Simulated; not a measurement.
# H_i (bond centre, by S) (+1) in a 72-atom cell of MgS (F-43m)

Wanted: the geometry of H_i (bond centre, by S) at charge +1 in MgS (F-43m), and the states that it brings. We take a cell of 72 host atoms with 1 H put in.

Main program and level: unnamed code; plane-wave PAW DFT, PBEsol; relaxation and single points of a defect supercell at fixed charge in a uniform background.

## Step 1: The structure

The cell holds 73 atoms: 36 Mg, 36 S and 1 H. Its edges and angles: a = 11.989 Å, b = 11.989 Å, c = 15.985 Å, α = 60.0°, β = 60.0°, γ = 60.0°. It derives from MgS (space group F-43m). Nearest the centre at fractional (0.375, 0.542, 0.531): H73 at 0.00 Å, Mg45 at 1.22 Å, S38 at 1.22 Å, S46 at 3.08 Å, S44 at 3.08 Å, S22 at 3.08 Å, Mg61 at 3.08 Å, Mg39 at 3.08 Å. The cell carries charge +1.

The host's dielectric constants go in as inputs: 4.14 for the electrons alone, 6.69 with the ions, computed on the host (DFPT, PBEsol).

The cell's shortest repeat is 12.0 Å.

## Step 2: Geometry, PBEsol

The atoms start from small random displacements. Forces are taken at the zone centre alone. The cell holds 1 electron fewer than the neutral one, with a uniform background that keeps it neutral on the whole.

qp1.relax/input.yaml reads:

```yaml
crystal:
  lattice:
    - [0.0, 8.4772986, 8.4772986]
    - [8.4772986, 0.0, 8.4772986]
    - [11.3030648, 11.3030648, 0.0]
  atoms:
    - { symbol: Mg, position: [0.0, 0.0, 0.0] }
    - { symbol: S, position: [0.08333333, 0.08333333, 0.0625] }
    - { symbol: Mg, position: [0.0, 0.0, 0.25] }
    - { symbol: S, position: [0.08333333, 0.08333333, 0.3125] }
    - { symbol: Mg, position: [0.0, 0.0, 0.5] }
    - { symbol: S, position: [0.08333333, 0.08333333, 0.5625] }
    - { symbol: Mg, position: [0.0, 0.0, 0.75] }
    - { symbol: S, position: [0.08333333, 0.08333333, 0.8125] }
    - { symbol: Mg, position: [0.0, 0.33333333, 0.0] }
    - { symbol: S, position: [0.08333333, 0.41666667, 0.0625] }
    - { symbol: Mg, position: [0.0, 0.33333333, 0.25] }
    - { symbol: S, position: [0.08333333, 0.41666667, 0.3125] }
    - { symbol: Mg, position: [0.0, 0.33333333, 0.5] }
    - { symbol: S, position: [0.08333333, 0.41666667, 0.5625] }
    - { symbol: Mg, position: [0.0, 0.33333333, 0.75] }
    - { symbol: S, position: [0.08333333, 0.41666667, 0.8125] }
    - { symbol: Mg, position: [0.0, 0.66666667, 0.0] }
    - { symbol: S, position: [0.08333333, 0.75, 0.0625] }
    - { symbol: Mg, position: [0.0, 0.66666667, 0.25] }
    - { symbol: S, position: [0.08333333, 0.75, 0.3125] }
    - { symbol: Mg, position: [0.0, 0.66666667, 0.5] }
    - { symbol: S, position: [0.08333333, 0.75, 0.5625] }
    - { symbol: Mg, position: [0.0, 0.66666667, 0.75] }
    - { symbol: S, position: [0.08333333, 0.75, 0.8125] }
    - { symbol: Mg, position: [0.33333333, 0.0, 0.0] }
    - { symbol: S, position: [0.41666667, 0.08333333, 0.0625] }
    - { symbol: Mg, position: [0.33333333, 0.0, 0.25] }
    - { symbol: S, position: [0.41666667, 0.08333333, 0.3125] }
    - { symbol: Mg, position: [0.33333333, 0.0, 0.5] }
    - { symbol: S, position: [0.41666667, 0.08333333, 0.5625] }
    - { symbol: Mg, position: [0.33333333, 0.0, 0.75] }
    - { symbol: S, position: [0.41666667, 0.08333333, 0.8125] }
    - { symbol: Mg, position: [0.33333333, 0.33333333, 0.0] }
    - { symbol: S, position: [0.41666667, 0.41666667, 0.0625] }
    - { symbol: Mg, position: [0.33333333, 0.33333333, 0.25] }
    - { symbol: S, position: [0.41666667, 0.41666667, 0.3125] }
    - { symbol: Mg, position: [0.33333333, 0.33333333, 0.5] }
    - { symbol: S, position: [0.41666667, 0.41666667, 0.5625] }
    - { symbol: Mg, position: [0.33333333, 0.33333333, 0.75] }
    - { symbol: S, position: [0.41666667, 0.41666667, 0.8125] }
    - { symbol: Mg, position: [0.33333333, 0.66666667, 0.0] }
    - { symbol: S, position: [0.41666667, 0.75, 0.0625] }
    - { symbol: Mg, position: [0.33333333, 0.66666667, 0.25] }
    - { symbol: S, position: [0.41666667, 0.75, 0.3125] }
    - { symbol: Mg, position: [0.33333333, 0.66666667, 0.5] }
    - { symbol: S, position: [0.41666667, 0.75, 0.5625] }
    - { symbol: Mg, position: [0.33333333, 0.66666667, 0.75] }
    - { symbol: S, position: [0.41666667, 0.75, 0.8125] }
    - { symbol: Mg, position: [0.66666667, 0.0, 0.0] }
    - { symbol: S, position: [0.75, 0.08333333, 0.0625] }
    - { symbol: Mg, position: [0.66666667, 0.0, 0.25] }
    - { symbol: S, position: [0.75, 0.08333333, 0.3125] }
    - { symbol: Mg, position: [0.66666667, 0.0, 0.5] }
    - { symbol: S, position: [0.75, 0.08333333, 0.5625] }
    - { symbol: Mg, position: [0.66666667, 0.0, 0.75] }
    - { symbol: S, position: [0.75, 0.08333333, 0.8125] }
    - { symbol: Mg, position: [0.66666667, 0.33333333, 0.0] }
    - { symbol: S, position: [0.75, 0.41666667, 0.0625] }
    - { symbol: Mg, position: [0.66666667, 0.33333333, 0.25] }
    - { symbol: S, position: [0.75, 0.41666667, 0.3125] }
    - { symbol: Mg, position: [0.66666667, 0.33333333, 0.5] }
    - { symbol: S, position: [0.75, 0.41666667, 0.5625] }
    - { symbol: Mg, position: [0.66666667, 0.33333333, 0.75] }
    - { symbol: S, position: [0.75, 0.41666667, 0.8125] }
    - { symbol: Mg, position: [0.66666667, 0.66666667, 0.0] }
    - { symbol: S, position: [0.75, 0.75, 0.0625] }
    - { symbol: Mg, position: [0.66666667, 0.66666667, 0.25] }
    - { symbol: S, position: [0.75, 0.75, 0.3125] }
    - { symbol: Mg, position: [0.66666667, 0.66666667, 0.5] }
    - { symbol: S, position: [0.75, 0.75, 0.5625] }
    - { symbol: Mg, position: [0.66666667, 0.66666667, 0.75] }
    - { symbol: S, position: [0.75, 0.75, 0.8125] }
    - { symbol: H, position: [0.375, 0.541667, 0.53125] }
  host:
    repeats: [3, 3, 4]
    atoms:
      - { symbol: Mg, position: [0.0, 0.0, 0.0] }
      - { symbol: S, position: [0.25, 0.25, 0.25] }
total_charge: 1
basis:
  ecutwfc: 420
  xc_grid: 2
hamiltonian:
  xc: pbesol
kpoints:
  mp_grid: { grid: [1, 1, 1] }
scf:
  occupations: { method: fixed }
  max_iter: 60
output:
  forces: true
  charged_corrections:
    epsilon: 4.14
    static_epsilon: 6.69
    defect_position: [0.375, 0.541667, 0.53125]
relax:
  f_tol: 0.02
  max_steps: 80
  random_displacement: { seed: 4614 }
checkpoint:
  write: "../qp1.relax.run"
  compress: false
  write_wavefunctions: true
  write_every: 100000
```

Command:

```
dft run input.yaml --threads 4 --pin off --max-ram 6594MiB --backend cpu --events-out ev --progress --plain --runs-dir out
```

Numbers of over 12 decimals in the logs are rounded to 6 here.

The log of the run:

```text
[... repeated set-up lines and file paths are left out, and long positions are rounded to six places ...]
Engine: dft, aarch64-unknown-linux-gnu
Pseudopotentials: kind: paw
Pseudopotential: Mg, paw, valence charge 10, recommended cutoff 420 eV (normal), Mg.paw
Pseudopotential: S, paw, valence charge 6, recommended cutoff 420 eV (normal), S.paw
Pseudopotential: H, paw, valence charge 1, recommended cutoff 420 eV (normal), H.paw
Functional definition: PBEsol
  exchange = pbesol_x
  correlation = pbesol_c
Crystal: 73 atoms, lattice volume = 1624.580 Å³
Basis set: ecut = 420 eV, 31637 PW (Γ), exchange–correlation on 162×162×216 points (8 copies of the dense FFT grid, shifted against one another)
Bands: 361, of which v1, the nominal top of the filled ones, is band 288 counted from 1 (287 counted from 0)
Symmetry: 1 space group operations
k-points: 1
Non-local potential: Mg, projectors of the file, l = 0: 3, l = 1: 2, l = 2: 1
Non-local potential: S, projectors of the file, l = 0: 2, l = 1: 2, l = 2: 2
Non-local potential: H, projectors of the file, l = 0: 2, l = 1: 1
PAW form: soft (Blöchl's): semilocal exchange-correlation on the pseudo side does not see the compensation charge
PAW frozen core: Mg, regenerated for the run's functional, and the local potential with it (the file was generated under x = pbe(κ = 0.804, μ = 0.219515), c = pbe(β = 0.066725))
PAW frozen core: S, regenerated for the run's functional, and the local potential with it (the file was generated under x = pbe(κ = 0.804, μ = 0.219515), c = pbe(β = 0.066725))
PAW one-centre angular grid: Mg, 110 points (default); XC on 64 Gauss nodes
PAW one-centre angular grid: S, 110 points (default); XC on 64 Gauss nodes
PAW one-centre angular grid: H, 110 points (default); XC on 64 Gauss nodes
Initial density: superposition of atomic densities (neutral atoms scaled as one to the charged cell's electrons: chi_scale 0, normalization atom), corrected by the library's trained network
Initial wavefunctions: pseudopotential atomic-orbital guess
Functional: x = pbesol(κ = 0.804, μ = 0.123457), c = pbesol(β = 0.046)
SCF iter   1: F=—  HF=-100804.052214 eV  |F-HF|=—  |Δ(HF+E_count)|=         —  Δρ=4.33e-3  dr2=9.43e-1  ethr=1.77e-3  ⟨swp⟩=5.0  Hψ=1081  notcnv=0  defer=66
preconditioner: auto → Resta (q_TF=auto, 2.295 Å⁻¹)  ε∞=3.6  [insulator: Δε(μ)=2.987 eV  Ē_g=9.729 eV  n_scr=338 (ndim 8)  ℏωp=15.6 eV  f_vac=0.015  ε∞_Penn≈3.6]
SCF iter   2: F=—  HF=-100803.795891 eV  |F-HF|=—  |Δ(HF+E_count)|=   2.56e-1  Δρ=2.28e-3  dr2=2.40e-1  ethr=1.64e-4  ⟨swp⟩=3.0  Hψ=532  notcnv=0  defer=71
SCF iter   3: F=—  HF=-100803.702111 eV  |F-HF|=—  |Δ(HF+E_count)|=   9.38e-2  Δρ=5.78e-4  dr2=1.26e-2  ethr=4.16e-5  ⟨swp⟩=3.0  Hψ=640  notcnv=0  defer=71
SCF iter   4: F=—  HF=-100803.699002 eV  |F-HF|=—  |Δ(HF+E_count)|=   3.11e-3  Δρ=1.51e-4  dr2=7.59e-4  ethr=2.18e-6  ⟨swp⟩=3.0  Hψ=640  notcnv=0  defer=71
SCF iter   5: F=—  HF=-100803.699166 eV  |F-HF|=—  |Δ(HF+E_count)|=   1.64e-4  Δρ=4.35e-5  dr2=4.78e-5  ethr=1.32e-7  ⟨swp⟩=2.0  Hψ=582  notcnv=0  defer=71
SCF iter   6: F=-100803.699176 eV  HF=-100803.699175 eV  |F-HF|=1.49e-6  |Δ(HF+E_count)|=   8.60e-6  Δρ=1.21e-5  dr2=3.36e-6  ethr=1.74e-9  ⟨swp⟩=5.0  Hψ=1086  notcnv=0
SCF 1 converged in 6 iterations: F = -100803.699176 eV  dr2 = 3.36e-6
  greatest PAW one-centre occupation: 1.001 electrons in one spin orbital (limit 2), on the Mg atom at site 44 (counted from 0), in its partial waves of l = 1
relax step   1: F+E_penalty+E_count = -100803.69917615 eV  Δ(F+E_penalty+E_count) = +0.000e0 eV  max|allowed force component| = 8.961e0 eV/Å  Δτ_max = 0.0000 Å  (6 SCF iters, dr2 threshold 1.00e-5 eV, accepted)
[... the SCF cycles and remarks between the steps are left out from here to the last step ...]
relax step   2: F+E_penalty+E_count = -100806.77340935 eV  Δ(F+E_penalty+E_count) = -3.074e0 eV  max|allowed force component| = 5.004e0 eV/Å  Δτ_max = 0.1719 Å  (5 SCF iters, dr2 threshold 1.00e-4 eV, accepted)
relax step   3: F+E_penalty+E_count = -100808.33328216 eV  Δ(F+E_penalty+E_count) = -1.560e0 eV  max|allowed force component| = 1.859e0 eV/Å  Δτ_max = 0.1867 Å  (5 SCF iters, dr2 threshold 1.00e-4 eV, accepted)
relax step   4: F+E_penalty+E_count = -100808.82801930 eV  Δ(F+E_penalty+E_count) = -4.947e-1 eV  max|allowed force component| = 6.163e-1 eV/Å  Δτ_max = 0.1914 Å  (5 SCF iters, dr2 threshold 1.00e-4 eV, accepted)
relax step   5: F+E_penalty+E_count = -100808.95688681 eV  Δ(F+E_penalty+E_count) = -1.289e-1 eV  max|allowed force component| = 3.440e-1 eV/Å  Δτ_max = 0.1906 Å  (5 SCF iters, dr2 threshold 4.18e-5 eV, accepted)
relax step   6: F+E_penalty+E_count = -100808.98868165 eV  Δ(F+E_penalty+E_count) = -3.179e-2 eV  max|allowed force component| = 6.137e-2 eV/Å  Δτ_max = 0.2000 Å  (5 SCF iters, dr2 threshold 1.30e-5 eV, accepted)
relax step   7: F+E_penalty+E_count = -100808.99347413 eV  Δ(F+E_penalty+E_count) = -4.792e-3 eV  max|allowed force component| = 1.219e-1 eV/Å  Δτ_max = 0.1025 Å  (6 SCF iters, accepted)
relax step   8: F+E_penalty+E_count = -100808.99967383 eV  Δ(F+E_penalty+E_count) = -6.200e-3 eV  max|allowed force component| = 8.334e-2 eV/Å  Δτ_max = 0.1951 Å  (6 SCF iters, dr2 threshold 9.29e-7 eV, accepted)
relax step   9: F+E_penalty+E_count = -100809.00563100 eV  Δ(F+E_penalty+E_count) = -5.957e-3 eV  max|allowed force component| = 1.839e-1 eV/Å  Δτ_max = 0.0685 Å  (5 SCF iters, dr2 threshold 3.25e-6 eV, accepted)
relax step  10: F+E_penalty+E_count = -100809.01745278 eV  Δ(F+E_penalty+E_count) = -1.182e-2 eV  max|allowed force component| = 3.584e-1 eV/Å  Δτ_max = 0.1937 Å  (5 SCF iters, dr2 threshold 1.58e-5 eV, accepted)
relax step  11: F+E_penalty+E_count = -100809.01756733 eV  Δ(F+E_penalty+E_count) = -1.145e-4 eV  max|allowed force component| = 2.806e-1 eV/Å  Δτ_max = 0.1112 Å  (4 SCF iters, dr2 threshold 1.00e-4 eV, accepted)
relax step  12: F+E_penalty+E_count = -100809.03651955 eV  Δ(F+E_penalty+E_count) = -1.895e-2 eV  max|allowed force component| = 8.433e-2 eV/Å  Δτ_max = 0.0422 Å  (4 SCF iters, dr2 threshold 4.83e-5 eV, accepted)
relax step  13: F+E_penalty+E_count = -100809.04157108 eV  Δ(F+E_penalty+E_count) = -5.052e-3 eV  max|allowed force component| = 1.101e-1 eV/Å  Δτ_max = 0.0828 Å  (5 SCF iters, dr2 threshold 6.42e-7 eV, accepted)
relax step  14: F+E_penalty+E_count = -100809.04560966 eV  Δ(F+E_penalty+E_count) = -4.039e-3 eV  max|allowed force component| = 4.398e-2 eV/Å  Δτ_max = 0.0753 Å  (6 SCF iters, dr2 threshold 1.09e-6 eV, accepted)
relax step  15: F+E_penalty+E_count = -100809.04850835 eV  Δ(F+E_penalty+E_count) = -2.899e-3 eV  max|allowed force component| = 1.053e-1 eV/Å  Δτ_max = 0.1364 Å  (7 SCF iters, accepted)
relax step  16: F+E_penalty+E_count = -100809.05132124 eV  Δ(F+E_penalty+E_count) = -2.813e-3 eV  max|allowed force component| = 2.983e-2 eV/Å  Δτ_max = 0.0445 Å  (4 SCF iters, dr2 threshold 1.77e-6 eV, accepted)
relax step  17: F+E_penalty+E_count = -100809.05403354 eV  Δ(F+E_penalty+E_count) = -2.712e-3 eV  max|allowed force component| = 3.395e-2 eV/Å  Δτ_max = 0.1216 Å  (6 SCF iters, accepted)
relax step  18: F+E_penalty+E_count = -100809.04880028 eV  Δ(F+E_penalty+E_count) = +5.233e-3 eV  max|allowed force component| = 2.696e-1 eV/Å  Δτ_max = 0.1960 Å  (7 SCF iters, rejected (line search))
relax step  19: F+E_penalty+E_count = -100809.05488191 eV  Δ(F+E_penalty+E_count) = -8.484e-4 eV  max|allowed force component| = 2.092e-2 eV/Å  Δτ_max = 0.0663 Å  (6 SCF iters, accepted)
relax step  20: F+E_penalty+E_count = -100809.05490356 eV  Δ(F+E_penalty+E_count) = -2.165e-5 eV  max|allowed force component| = 1.403e-2 eV/Å  Δτ_max = 0.0720 Å  (6 SCF iters, accepted)
SCF iter   1: F=—  HF=-100809.054979 eV  |F-HF|=—  |Δ(HF+E_count)|=         —  Δρ=2.99e-4  dr2=7.17e-4  ethr=1.14e-6  ⟨swp⟩=5.0  Hψ=888  notcnv=0  defer=71
SCF iter   2: F=—  HF=-100809.054938 eV  |F-HF|=—  |Δ(HF+E_count)|=   4.10e-5  Δρ=1.60e-4  dr2=2.10e-4  ethr=1.24e-7  ⟨swp⟩=2.0  Hψ=421  notcnv=0  defer=71
SCF iter   3: F=—  HF=-100809.054958 eV  |F-HF|=—  |Δ(HF+E_count)|=   1.97e-5  Δρ=1.28e-5  dr2=3.66e-6  ethr=3.64e-8  ⟨swp⟩=2.0  Hψ=564  notcnv=0  defer=65
SCF iter   4: F=—  HF=-100809.055077 eV  |F-HF|=—  |Δ(HF+E_count)|=   1.19e-4  Δρ=4.20e-6  dr2=4.43e-7  ethr=6.35e-10  ⟨swp⟩=2.0  Hψ=548  notcnv=0  defer=65
SCF iter   5: F=-100809.055077 eV  HF=-100809.055077 eV  |F-HF|=1.82e-9  |Δ(HF+E_count)|=   1.41e-7  Δρ=9.45e-7  dr2=2.64e-8  ethr=1.74e-11  ⟨swp⟩=4.0  Hψ=1085  notcnv=0
SCF 21 converged in 5 iterations: F = -100809.055077 eV  dr2 = 2.64e-8
relax step  21: F+E_penalty+E_count = -100809.05507696 eV  Δ(F+E_penalty+E_count) = -1.734e-4 eV  max|allowed force component| = 7.251e-3 eV/Å  Δτ_max = 0.0204 Å  (5 SCF iters, accepted)
NSCF: frozen V_eff on 1 k-points
the band table was solved once a step of the walk had ended and its energy, with any forces and stress, was formed, with the checks that follow a solve (1512 applications of the Hamiltonian). They found nothing against the state; [...]
SCF converged after 5 iterations
Free energy (F): -100809.055077 eV
Harris-Foulkes:  -100809.055077 eV  (|F-HF|=1.82e-9)
Internal energy: -100809.055077 eV  (E = F + TS)
E sigma→0 (E₀):  -100809.055077 eV
Fermi energy:    3.174944 eV
--- Per-component energies (eV) ---
  E_band       = -13253.850776
  E_kinetic    = 6632.489997
  E_local      = -67807.177363  (includes V_loc(G=0)·N_el)
  E_nonlocal   = 4478.989406
  E_hartree    = 24552.536288
  E_xc         = -4524.176668
  E_vxc        = -4525.410228  (∫ρ·V_xc dr)
  E_paw        = -31154.375674  (= ΣΔE_a)
  E_vpaw       = -1137.811974  (= ΣTr[D̂ρ^β])
  E_aug_tail   = -0.001170  (compensation charges beyond the density's cutoff)
  E_ewald      = -32991.689110
  E_core_change = 4.349217  (= ΣΔE_core)
  E_smearing   = -0.000000  (= −TS)
  E_closure    = -0.000000  (closes the sum)
  E_deformation_potential = 10.551093  (in the stress; not in F)
  Σ components = -100809.055077   (vs F -100809.055077, Δ=0.00e0)
--- Forces (eV/Å), atoms counted from 1 ---
  atom   1  Mg     0.00012012     0.00095080     0.00051868
  atom   2  S      0.00151788     0.00051424     0.00657259
  [... 19 atoms left out ...]
  atom  22  S      0.00034348     0.00214763     0.00203002
  [... 14 atoms left out ...]
  atom  37  Mg    -0.00109452    -0.00013228    -0.00247348
  atom  38  S     -0.00304223    -0.00623752     0.00456130
  atom  39  Mg    -0.00165656    -0.00191429     0.00060626
  [... 4 atoms left out ...]
  atom  44  S      0.00253622    -0.00069417     0.00215127
  atom  45  Mg     0.00111335    -0.00211693     0.00149047
  atom  46  S      0.00031233    -0.00139857    -0.00175300
  [... 14 atoms left out ...]
  atom  61  Mg    -0.00137019     0.00020744    -0.00034604
  [... 7 atoms left out ...]
  atom  69  Mg     0.00007501     0.00041964    -0.00043707
  [... 3 atoms left out ...]
  atom  73  H      0.00684874     0.00725097    -0.00637208
  max |Σ_I F_I| component: 1.21e-5 eV/Å
--- Charged-cell corrections in eV (Makov–Payne, q = +1.000 e, ε = 6.690) ---
  F (periodic)     = -100809.055077  (uncorrected; the corrections below are reported, never added to it)
  E_corr1          = +0.260208  (monopole, q²α_M/2εL)
  F Makov-Payne    = -100808.794869  (F + E_corr1; no measured alignment; for a localised charge, not one spread in a band: unchecked)
  no potential alignment in this run, which stands beside a crystal: run the host's input off dft write-host-input, and read the two finished runs by dft place-levels (neither reads a slab, a wire or a sheet, whose cell leaves a vacuum)
--- Band table (eV) ---
  k-point 0: bands = ["-70.9216", "-70.4991", "-70.4930", "-70.4925", [... 353 left out ...] "10.8922", "10.9202", "10.9320", "10.9493"]
--- Relaxed structure (21 steps of the walk, 20 accepted, 0 SCFs on fresh bases) ---
  F+E_penalty+E_count = -100809.05507696 eV   max|allowed force component| = 7.251e-3 eV/Å
  atoms:
    - { symbol: Mg, position: [-0.002057, 0.000435, 0.002311] }
    - { symbol: S, position: [0.082870, 0.085304, 0.062596] }
    [... 19 atoms left out ...]
    - { symbol: S, position: [0.079646, 0.751716, 0.564762] }
    [... 14 atoms left out ...]
    - { symbol: Mg, position: [0.323848, 0.326420, 0.499294] }
    - { symbol: S, position: [0.427314, 0.429602, 0.538075] }
    - { symbol: Mg, position: [0.316218, 0.318547, 0.786401] }
    [... 4 atoms left out ...]
    - { symbol: S, position: [0.416243, 0.752362, 0.311768] }
    - { symbol: Mg, position: [0.324890, 0.688041, 0.497350] }
    - { symbol: S, position: [0.416245, 0.751569, 0.564975] }
    [... 14 atoms left out ...]
    - { symbol: Mg, position: [0.685765, 0.327289, 0.497386] }
    [... 7 atoms left out ...]
    - { symbol: Mg, position: [0.666506, 0.668954, 0.500669] }
    [... 3 atoms left out ...]
    - { symbol: H, position: [0.472636, 0.474720, 0.432698] }
```

Elapsed: 3.2 min, on 4 threads of Arm Neoverse V2, shared host; peak memory 2 GiB; 12 min of CPU time.

The steps of the relaxation:

| step | energy less that of the first step (eV) | largest force component (eV/Å) |
| --- | --- | --- |
| 1 | 0.0000 | 8.9608 |
| 2 | -3.0742 | 5.0036 |
| 3 | -4.6341 | 1.8587 |
| 4 | -5.1288 | 0.6163 |
| 5 | -5.2577 | 0.3440 |
| 6 | -5.2895 | 0.0614 |
| 7 | -5.2943 | 0.1219 |
| 8 | -5.3005 | 0.0833 |
| 9 | -5.3065 | 0.1839 |
| 10 | -5.3183 | 0.3584 |
| 11 | -5.3184 | 0.2806 |
| 12 | -5.3373 | 0.0843 |
| 13 | -5.3424 | 0.1101 |
| 14 | -5.3464 | 0.0440 |
| 15 | -5.3493 | 0.1053 |
| 16 | -5.3521 | 0.0298 |
| 17 | -5.3549 | 0.0340 |
| 18 | -5.3496 | 0.2696 |
| 19 | -5.3557 | 0.0209 |
| 20 | -5.3557 | 0.0140 |
| 21 | -5.3559 | 0.0073 |

Relaxation step 18 was tried and not accepted.

The atoms that moved most (Å, from the sites as typed, ahead of the random displacement, the mean shift of all atoms taken out):

| atom | dx | dy | dz | length |
| --- | --- | --- | --- | --- |
| H73 | -1.684 | -0.287 | 0.258 | 1.727 |
| Mg39 | 0.284 | 0.266 | -0.273 | 0.475 |
| S38 | -0.169 | -0.187 | 0.197 | 0.320 |
| Mg45 | 0.149 | -0.102 | 0.107 | 0.210 |
| Mg61 | -0.083 | 0.132 | 0.108 | 0.189 |
| Mg37 | -0.069 | -0.089 | -0.142 | 0.181 |
| Mg9 | 0.050 | -0.002 | -0.034 | 0.061 |
| Mg33 | 0.048 | 0.029 | 0.010 | 0.057 |

The largest force component ends at 0.0073 eV/Å, within the tolerance of 0.02 eV/Å. The energy fell by 5.36 eV, counted from the randomly displaced start.

Neighbours of H73 at the end:

| atom | distance (Å) |
| --- | --- |
| S38 | 1.376 |
| Mg37 | 2.618 |
| Mg61 | 2.650 |
| Mg45 | 2.651 |
| S36 | 2.756 |
| S60 | 2.806 |
| S44 | 2.810 |
| Mg59 | 3.317 |
| Mg43 | 3.320 |
| Mg67 | 3.357 |

(Part 1 of 2 ends here.)

[Logs are printed without paths, hosts, clocks, repeated set-up lines and the standing remarks that a program may print on its own settings, such as how far it seeks lower states.]

[Hosts, paths, dates, database ids (printed as entryN), source tags and the programs' standing remarks are cut or masked in the printed files.]

[A defect's name tells the site on which it was built; relaxed atoms can leave that site.]

[For some hosts the program warned that the k-mesh of the response run may be too coarse for force constants and the static dielectric constant; such warnings are not shown here.]
